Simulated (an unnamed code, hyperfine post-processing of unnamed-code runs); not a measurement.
# Li3FePCO7: working out a paramagnetic 7Li shift

A spin-polarised calculation (DFT, PBEsol+U, plane-wave PAW, default files (PAW set soft_2), collinear spin, scalar-relativistic; the unnamed code) with all Fe moments parallel (S = 2 each) puts a spin density ρ↑ − ρ↓ of 0.006225 e/Å³, counted along the moments, at one Li nucleus (3 Fe through links of 128° (2) and 147° (1)). Take g = 2, spin-only moments and Θ = 0 K (a pure Curie law); γ/2π of 7Li is 16.5483 MHz/T.

**Task.** Find the contact field, the hyperfine constant and the contact shift at 330 K and 380 K, supposing that the crystal is a paramagnet with these local moments at both.

1. A spin density ρ_s carries a moment density μB ρ_s, and the contact field is B_c = (2μ₀/3) μB ρ_s. For 1 e/Å³ that is 7.769 T, so B_c = 0.04836 T.

2. With H = A S·I summed over the ions, A = γB_c/(2πS) = 16.5483 × 0.04836 / 2 = 0.400 MHz.

3. In a field B0 the paramagnet reaches only a fraction of saturation, M/M_sat = g μB (S + 1) B0 / [3 k_B (T − Θ)]. At 330 K this is 4.0710e-03 per tesla, or 4.76 % at 11.7 T.

4. The shift is that fraction of B_c over B0, so B0 drops out: δ = 0.04836 × 4.0710e-03 × 10⁶ = 197 ppm at 330 K.

5. At 380 K it scales by (330 − Θ)/(380 − Θ) = 0.868, to 171 ppm.

6. The sign says that the spin at the nucleus is parallel to the Fe moments, as where half-filled orbitals delocalise onto the site. Over this level and the 2 others of the session's ladder with the same moment and an open gap (any hybrids aside), the field runs from 0.0484 to 0.0676 T. Orbital and pseudocontact parts are not included.

Measured cost: 39 s on 4 threads of Intel Xeon Platinum 8488C (Sapphire Rapids), shared host (unnamed code, SCF and fields at the nuclei, PBEsol+U, spin-polarised, Li3FePCO7, 26 atoms, k-mesh 5×4×3, cutoff 420 eV).

[Hosts, paths, dates, database ids (printed as entryN), source tags and the programs' standing remarks are cut or masked in the printed files.]
